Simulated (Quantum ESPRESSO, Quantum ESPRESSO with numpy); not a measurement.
# Si (3C polytype, cell built by hand): band edges, effective masses and transport, part 2 of 2

How do electrons and holes move in Si (3C polytype, cell built by hand)? Find the band edges, their curvature and the transport coefficients against doping.

Quantum ESPRESSO 7.5; DFT PBEsol, scalar-relativistic, plane waves, GBRV ultrasoft pseudopotentials.

So far. Step 6 (Bands along a path): The path shows an indirect gap of 0.47 eV (valence top at Γ, conduction bottom between Γ and X). The least direct gap is 2.52 eV. Step 9 (Effective masses): The refined gap is 0.466 eV, 11 meV under the value on the ground-state mesh, which misses an extremum. The valence top is threefold here, which spin–orbit coupling would split.

**10. Transport from the interpolated bands**

Boltzmann transport with one relaxation time: doping only moves the chemical potential, and τ drops out of the Seebeck and Hall coefficients.

This step: DFT PBEsol, scalar-relativistic, plane waves, GBRV ultrasoft pseudopotentials (Quantum ESPRESSO with numpy post-processing).

Numbers from this step:

- hole density-of-states mass at 300 K: 0.96 m_e, all valleys
- electron density-of-states mass at 300 K: 1.07 m_e, all valleys; rough where light
- gap used: 0.4655 eV

Rigid bands, constant relaxation time; rows that the mesh does not resolve are left out; x, y and z agree. Transport, by row, the first 40 of 48 rows:

```
T (K)  doping (cm^-3, + holes)  mu - E_VBM (eV)  S x (uV/K)  sigma/tau x (1/(Ω m s))  kappa_e/tau x (W/(m K s))  S² sigma/tau x (W/(m K² s))  R_H, B along z (cm³/C)  Lorenz number (1e-8 V²/K²)  conductivity mass (m_e)  minority/majority carriers  mean S with tau ~ 1/DOS (uV/K)
  300                 -1.00e21           0.7295       -46.9                  8.15e19                    5.73e14                      1.79e11                -0.00382                        2.35                    0.346                    1.30e-14                           -30.9
  300                 -3.00e20            0.599       -80.6                  2.69e19                    1.90e14                      1.74e11                 -0.0156                        2.35                    0.315                    6.80e-12                           -36.1
  300                 -1.00e20           0.5258      -135.1                  9.63e18                    6.03e13                      1.76e11                 -0.0521                        2.09                    0.293                    3.50e-10                           -93.1
  300                 -3.00e19           0.4758      -224.2                  2.96e18                    1.68e13                      1.49e11                  -0.178                        1.89                    0.286                     8.00e-9                            -184
  300                 -1.00e19           0.4419        -315                  9.90e17                    5.42e12                      9.83e10                  -0.536                        1.82                    0.285                     8.90e-8                          -274.8
  300                 -3.00e18           0.4089      -417.5                  2.98e17                    1.61e12                      5.19e10                   -1.79                         1.8                    0.284                     1.10e-6                          -377.1
  300                 -1.00e18           0.3799      -511.8                  9.92e16                    5.34e11                      2.60e10                   -5.36                        1.79                    0.284                     9.80e-6                          -471.4
  300                 -1.00e17           0.3202      -708.1                  9.94e15                    6.47e10                       4.99e9                   -53.4                        2.17                    0.284                     9.90e-4                          -667.4
  300                  1.00e17           0.1412       722.5                  9.30e15                    6.99e10                       4.86e9                    61.9                        2.51                    0.303                     9.90e-4                           632.5
  300                  1.00e18           0.0814       526.6                  9.30e16                    5.78e11                      2.58e10                    6.21                        2.07                    0.303                     9.80e-6                           436.4
  300                  3.00e18           0.0523       432.8                  2.80e17                    1.73e12                      5.25e10                    2.06                        2.06                    0.302                     1.10e-6                           343.2
  300                  1.00e19           0.0189       331.8                  9.44e17                    5.73e12                      1.04e11                   0.611                        2.02                    0.299                     8.70e-8                           244.7
  300                  3.00e19          -0.0153       243.7                  2.89e18                    1.68e13                      1.72e11                   0.198                        1.94                    0.292                     7.70e-9                           166.2
  300                  1.00e20          -0.0622       152.9                  9.80e18                    5.43e13                      2.29e11                  0.0555                        1.85                    0.288                    3.80e-10                           109.6
  300                  3.00e20          -0.1303          76                  2.82e19                    1.73e14                      1.63e11                   0.017                        2.04                      0.3                    9.10e-12                            60.8
  300                  1.00e21          -0.2892        33.5                  7.91e19                    5.74e14                      8.90e10                 0.00461                        2.42                    0.356                    5.80e-15                            14.5
  600                 -1.00e21           0.7203       -88.2                  8.10e19                    1.09e15                      6.30e11                -0.00382                        2.24                    0.348                     7.40e-8                             -55
  600                 -3.00e20           0.5764      -149.7                  2.60e19                    3.41e14                      5.83e11                 -0.0148                        2.18                    0.325                     4.00e-6                           -91.6
  600                 -1.00e20            0.489      -223.9                  9.05e18                    1.14e14                      4.54e11                 -0.0478                         2.1                    0.311                     6.50e-5                          -163.3
  600                 -3.00e19           0.4148      -318.7                  2.77e18                    3.59e13                      2.81e11                  -0.163                        2.16                    0.306                     9.10e-4                          -258.7
  600                 -1.00e19           0.3548        -401                  9.41e17                    1.86e13                      1.51e11                  -0.477                         3.3                    0.302                      0.0086                          -341.9
  600                 -3.00e18           0.2954      -412.1                  3.29e17                    2.53e13                      5.59e10                   -1.17                        12.8                        -                       0.084                          -359.6
  600                 -1.00e18           0.2572      -240.7                  1.99e17                    3.78e13                      1.16e10                      -1                        31.6                        -                        0.36                          -207.9
  600                 -1.00e17           0.2338       -25.2                  1.77e17                    4.20e13                       1.13e8                 0.00347                        39.6                        -                         0.9                             -16
  600                  1.00e17           0.2283        30.3                  1.77e17                    4.20e13                       1.63e8                   0.291                        39.5                        -                         0.9                            33.2
  600                  1.00e18           0.2049         245                  2.00e17                    3.76e13                      1.20e10                    1.26                        31.3                        -                        0.36                           222.2
  600                  3.00e18           0.1667       414.7                  3.31e17                    2.47e13                      5.69e10                    1.31                        12.5                        -                       0.084                           367.3
  600                  1.00e19           0.1074       402.4                  9.48e17                    1.68e13                      1.54e11                   0.526                        2.95                      0.3                      0.0086                           347.4
  600                  3.00e19           0.0476       318.9                  2.80e18                    3.04e13                      2.85e11                   0.179                        1.81                    0.302                     9.10e-4                           266.7
  600                  1.00e20          -0.0262       219.5                  9.25e18                    9.58e13                      4.46e11                  0.0526                        1.73                    0.305                     6.60e-5                           177.4
  600                  3.00e20          -0.1147         134                  2.67e19                    3.04e14                      4.80e11                  0.0167                        1.89                    0.316                     4.00e-6                           102.5
  600                  1.00e21          -0.2806        68.1                  7.84e19                    1.07e15                      3.64e11                 0.00464                        2.27                    0.359                     4.80e-8                            36.6
  900                 -1.00e21           0.7035      -123.6                  8.04e19                    1.56e15                      1.23e12                -0.00377                        2.15                     0.35                     1.90e-5                             -81
  900                 -3.00e20            0.541      -199.8                  2.53e19                    4.89e14                      1.01e12                  -0.014                        2.14                    0.334                     5.20e-4                          -138.4
  900                 -1.00e20            0.433      -276.9                  8.76e18                    2.09e14                      6.71e11                 -0.0432                        2.66                    0.324                      0.0062                          -210.8
  900                 -3.00e19           0.3361      -314.5                  3.00e18                    2.07e14                      2.97e11                  -0.113                        7.67                        -                       0.068                          -249.6
  900                 -1.00e19           0.2739      -202.5                  1.73e18                    3.01e14                      7.10e10                  -0.107                        19.3                        -                        0.33                            -151
  900                 -3.00e18           0.2436       -73.8                  1.52e18                    3.35e14                       8.29e9                 -0.0276                        24.5                        -                         0.7                           -39.4
  900                 -1.00e18           0.2345       -28.4                  1.50e18                    3.39e14                       1.21e9                 0.00479                        25.1                        -                        0.89                            -0.7
  900                 -1.00e17           0.2303        -7.5                  1.50e18                    3.39e14                     83600000                  0.0198                        25.1                        -                        0.99                              17
```

Mean of the diagonal. Table of Seebeck coefficient by p-type doping:

```
p-type doping (cm^-3)  300 K (μV/K)  600 K (μV/K)  900 K (μV/K)
               1.0e17           722          30.3          -2.8
               1.0e18           527           245          18.1
               3.0e18           433           415          63.4
               1.0e19           332           402           191
               3.0e19           244           319           300
               1.0e20           153           220           259
               3.0e20            76           134           177
               1.0e21          33.5          68.1          99.8
```

The density of states by energy, zero at the valence-band maximum; read off at these points:

```
energy (eV)  density of states (states/eV/cell)
      -1.50                                1.30
      -1.40                                1.22
      -1.32                                1.21
      -1.30                                1.06
      -1.24                                1.17
      -1.20                                1.09
      -1.10                               0.798
      -1.00                               0.649
      -0.90                               0.603
      -0.80                               0.479
      -0.70                               0.461
      -0.60                               0.393
      -0.50                               0.316
      -0.40                               0.275
      -0.30                               0.194
      -0.20                               0.173
      -0.10                               0.137
       0.00                               0.009
       0.10                                   0
       0.20                                   0
       0.30                                   0
       0.40                                   0
       0.50                                0.06
       0.60                               0.156
       0.70                               0.299
       0.80                               0.307
       0.90                               0.396
       1.00                                0.44
       1.10                               0.498
       1.20                               0.491
       1.30                               0.585
       1.40                               0.623
       1.50                               0.758
       1.60                               0.827
       1.70                               0.959
       1.80                               0.986
       1.84                                1.17
       1.90                                1.09
       1.94                                1.17
```

The hot, lightly doped rows show conduction by both carriers. Its onset is set by the gap, which a semilocal level does not get right.

Settings: bands on 18×18×18 points, 1247 star functions (5 a point), sums on 108×108×108; no shift of the gap.

The thermal density-of-states mass of electrons, 1.1 mₑ, agrees with 1.1 mₑ from the curvature and the valley count.

**11. What came out**

* gap: 0.466 eV, indirect
* valence-band maximum: Γ
* conduction-band minimum: Γ–X at 0.84
* electron masses (mₑ): 0.189, 0.189, 0.941
* electron valleys: 6
* hole masses along [100], from the top branch down (mₑ): 0.26, 0.26, 0.166
* hole masses along [111], from the top branch down (mₑ): 0.656, 0.656, 0.0936
* Seebeck coefficient at 300 K, n-type 1e19 cm⁻³ (x, y, z): -315, -315, -315 µV/K
* Seebeck coefficient at 300 K, p-type 1e19 cm⁻³ (x, y, z): 332, 332, 332 µV/K

Si (3C polytype, cell built by hand) has an indirect gap of 0.47 eV at this level, from Γ to Γ–X at 0.84, with conductivity masses of 0.26 mₑ (from the curvature) for electrons and 0.30 mₑ (thermal average) for holes. The conduction valley is strongly anisotropic: its heaviest mass is 5.0 times its lightest. The valence top is 3-fold degenerate, so holes have several branches whose masses depend on direction. At 1e20 cm⁻³ and 300 K the power factor over τ is larger for holes, by a factor of 1.3; equal relaxation times are assumed, which favours heavy bands. At low doping and high temperature, carriers excited across this gap cut the Seebeck coefficient and raise the Lorenz number. Between 1e17 and 1e18 cm⁻³ the Seebeck coefficient of holes falls by 196 µV/K, the (k/e) ln 10 = 198 µV/K a decade of a non-degenerate gas. Semilocal functionals usually give gaps that are too small, and light masses that are too light along with them. Without spin–orbit coupling the valence top is threefold; the coupling would split off one band and change the heavy-hole masses. The cell was built by hand with ideal stacking and relaxed free-standing, without a substrate.

Comparison with the measured values:

| quantity | measured | PBEsol GBRV ultrasoft, Quantum ESPRESSO |
| --- | --- | --- |
| band gap (least gap) (eV) | 1.12 | 0.47 (-0.65 eV) |

Measured values from pmc:6179974 (2018).

Verdict: The band gap is off by -0.65 eV: a clear miss. Local and semilocal functionals usually give gaps below the measured ones. An optical gap can lie under the band gap by the exciton's binding. Zero-point and thermal motion shift the measured gap.

Measured cost of this study's runs, whether or not they are used above (Quantum ESPRESSO's pw.x, PBEsol, Si, 2 atoms, cutoff 40 Ry), all on 4 MPI ranks of Intel Xeon at 2.70GHz, shared host:

| run | k-mesh | dense mesh | runs | wall time |
| --- | --- | --- | --- | --- |
| SCF | 6×6×6 | – | 1 | 3.6 s |
| cell relaxation | 10×10×10 | – | 1 | 11 s |
| SCF | 10×10×10 | – | 1 | 3.9 s |
| states at fixed density | 18×18×18 | 18×18×18 | 1 | 9.3 s |
| bands at fixed density | – | – | 4 | 2.6 to 8.2 s each |

Each time is that of one step. Some steps read the files of earlier runs, which need not all be listed here.

[Launcher and loader lines and one remark on files are left out of these logs.]

[Logs are printed without paths, hosts, clocks, repeated set-up lines and the standing remarks that a program may print on its own settings, such as how far it seeks lower states.]

[Hosts, paths, dates, database ids (printed as entryN), source tags and the programs' standing remarks are cut or masked in the printed files.]
